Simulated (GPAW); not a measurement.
**A GW chain in GPAW: MgSe (P6_3mc)**

How does a plane-wave GW calculation on MgSe (P6_3mc) run from the first input to the gap?

Method: LDA and many-body steps on it, plane waves, in GPAW 26.7.0.

Report form: the programs' logs are mostly left out.

### 1. Starting point

The structure is hexagonal, space group P6_3mc (No. 186). The conventional cell has a = 4.221 Å, b = 4.221 Å, c = 6.817 Å, α = 90.00°, β = 90.00°, γ = 120.00°. Mg has 4 Se at 2.57 to 2.58 Å nearest. Nearest to Se lie 4 Mg at 2.57 to 2.58 Å. Farther neighbours and most contacts between anions are not listed.

The cell and positions are those that the Materials Project relaxed with its own functionals (PBE, PBE+U or r2SCAN), kept fixed. This is not the form that MgSe usually takes at ambient conditions.

### 2. Ground state

This step: GPAW 26.7.0; DFT, LDA, plane waves, PAW.

The ground-state density comes first.

run.py reads:

```python
import json
import numpy as np
from gpaw.mpi import world
from ase import Atoms
from gpaw import GPAW, PW, FermiDirac

atoms = Atoms(['Mg', 'Mg', 'Se', 'Se'],
    cell=[[4.2214672133, 0.0000000000, 0.0000000000],
      [-2.1107336067, 3.6558978480, 0.0000000000],
      [0.0000000000, 0.0000000000, 6.8167178300]],
    scaled_positions=[[0.6666666667, 0.3333333333, 0.4983122400],
      [0.3333333333, 0.6666666667, 0.9983122400],
      [0.6666666667, 0.3333333333, 0.8766877600],
      [0.3333333333, 0.6666666667, 0.3766877600]],
    pbc=(True, True, True))
calc = GPAW(mode=PW(450),
    xc='LDA',
    kpts={'size': (6, 6, 4), 'gamma': True},
    occupations=FermiDirac(0.001),
    nbands=-8,
    convergence={'density': 1e-6, 'bands': -3},
    maxiter=100,
    txt='gs.txt')
atoms.calc = calc
res = {'energy': atoms.get_potential_energy()}
kpts = calc.get_ibz_k_points()
res['kpts'] = kpts
res['eigenvalues'] = [calc.get_eigenvalues(kpt=k) for k in range(len(kpts))]
res['n_electrons'] = calc.get_number_of_electrons()
calc.write('gs.gpw')

if world.rank == 0:
    with open('result.json', 'w') as f:
        json.dump(res, f, default=lambda x: x.tolist())
```

Run with:

```
> mpirun -n 4 gpaw python run.py
```

Wall time 6.9 s (4 MPI ranks of Arm Neoverse V2, shared host); peak memory 0.69 GiB; 27 s of CPU time.

Numbers from this step:

* total energy: -17.01 eV
* gap: 2.405 eV
* k of the valence top: 0, 0, 0
* k of the conduction bottom: 0, 0, 0
* least direct gap: 2.405 eV

The gap is direct, at Γ.

### 3. Empty states on the mesh, 3×3×2 mesh, 94 bands

The sums over transitions need many empty states on a uniform mesh; this step solves for them.

run.py reads:

```python
import json
import numpy as np
from gpaw.mpi import world
from gpaw import GPAW

calc = GPAW('gs.gpw').fixed_density(kpts={'size': (3, 3, 2), 'gamma': True},
    nbands=109,
    convergence={'bands': 94},
    txt='nscf.txt')
calc.write('full.gpw', mode='all')
res = {}
kpts = calc.get_ibz_k_points()
res['kpts'] = kpts
res['eigenvalues'] = [calc.get_eigenvalues(kpt=k) for k in range(len(kpts))]
res['n_electrons'] = calc.get_number_of_electrons()

if world.rank == 0:
    with open('result.json', 'w') as f:
        json.dump(res, f, default=lambda x: x.tolist())
```

Run with:

```
> mpirun -n 4 gpaw python run.py
```

Wall time 12 s (4 MPI ranks); peak memory 0.68 GiB; 48 s of CPU time.

Numbers from this step:

```
gap                                                           : 2.405 eV
k of the valence top                                          : 0, 0, 0
k of the conduction bottom                                    : 0, 0, 0
least direct gap                                              : 2.405 eV
k points computed                                             : 6
lowest point of the top converged band, above the valence top : 40.54 eV
```

On this mesh the gap is 2.405 eV.

### 4. Screening and self-energy, 3×3×2 mesh, 84 bands, screening to 50 eV

Now the one-shot GW correction: screening in the RPA, then the self-energy of the levels asked for.

This step: G0W0 on LDA, plane waves, PAW.

run.py reads:

```python
import json
import numpy as np
from gpaw.mpi import world
from gpaw.response.g0w0 import G0W0

gw = G0W0('full.gpw',
    filename='gw',
    kpts=[0],
    bands=(14, 18),
    ecut=50,
    nbands=84,
    integrate_gamma='WS',
    ppa=True)
gw.calculate()
res = {mode: {k: v for k, v in r.items() if k != 'sigma_eskwn'}
       for mode, r in gw.all_results.items()}

if world.rank == 0:
    with open('result.json', 'w') as f:
        json.dump(res, f, default=lambda x: x.tolist())
```

Run with:

```
> mpirun -n 4 gpaw python run.py
```

Wall time 9.2 s (4 MPI ranks); peak memory 0.97 GiB.

This step gave:

```yaml
g0w0_gap_on_the_points_computed: 3.686 eV
least_direct_g0w0_gap_on_the_computed_points: 3.686 eV
z_at_the_valence_top: 0.7947
z_at_the_conduction_bottom: 0.8190
starting_gap_on_the_mesh: 2.405 eV
k_of_the_valence_top: 0, 0, 0
k_of_the_conduction_bottom: 0, 0, 0
```

The gap on the mesh goes from 2.40 eV to 3.69 eV, a correction of +1.28 eV.

Limits: finite bands, cutoff and mesh; no spin-orbit coupling; coarse k mesh. v1 is the top filled band, c1 the lowest empty one. Levels before and after the correction, in eV, zero at the valence-band top of each column:

|  | conduction bottom | valence top |
| --- | --- | --- |
| Kohn-Sham | 2.40 | 0.00 |
| G0W0 | 3.69 | 0.00 |

|  | level | energy (eV) |
| --- | --- | --- |
| Kohn-Sham | Γ v2 | -0.060 |
| Kohn-Sham | Γ v1 | 0.000 |
| Kohn-Sham | Γ c1 | 2.405 |
| Kohn-Sham | Γ c2 | 3.731 |
| G0W0 | Γ v2 | -0.109 |
| G0W0 | Γ v1 | 0.000 |
| G0W0 | Γ c1 | 3.686 |
| G0W0 | Γ c2 | 5.032 |

### 5. Where the time went

Times are wall times on 4 MPI ranks of Arm Neoverse V2, shared host, good to a factor of about two.

| step | time | share | memory (GiB) |
| --- | --- | --- | --- |
| ground state | 6.9 s | 25 % | 0.69 |
| empty states on the mesh | 12 s | 43 % | 0.68 |
| screening and self-energy | 9.2 s | 33 % | 0.97 |

### 6. Summary of results

| Property | Result |
| --- | --- |
| LDA gap | 2.40 eV, direct |
| G0W0 gap on the mesh | 3.69 eV |
| GW settings | 3×3×2 mesh, 84 bands, screening to 50 eV, Godby-Needs plasmon pole |
| known limits | not at the basis limit; no spin-orbit coupling; coarse k mesh |

G0W0 moves the gap on the mesh from 2.40 eV to 3.69 eV (+1.28 eV), with Z of 0.79 and 0.82 at the edges. Only 1 of the mesh's irreducible points was corrected, so a valley elsewhere could overtake. Bands and cutoff are finite, so the gap is not at the basis limit. The miss can reach some tenths of an eV and take either sign; the mesh is an error of its own. These stock PAW sets were not made for GW; the filled d or f shell of Se lies in the frozen core, which bears on start and correction. In the G0W0 run levels were corrected at 1 k point alone, so a gap called «on the mesh» is the least over those, and an edge elsewhere would be missed. The 3×3×2 mesh is coarse for this cell, which bears on the long-range parts of exchange and screening. The many-body steps are scalar-relativistic: spin-orbit coupling is not in them.

[Paths, hosts, dates, memory and timing lines, banners, echoed tables and standing remarks are left out of the program output.]

[Logs are printed without paths, hosts, clocks, repeated set-up lines and the standing remarks that a program may print on its own settings, such as how far it seeks lower states.]

[Runs of the session that timed out or met a known fault of the program may be left out.]

[Hosts, paths, dates, database ids (printed as entryN), source tags and the programs' standing remarks are cut or masked in the printed files.]
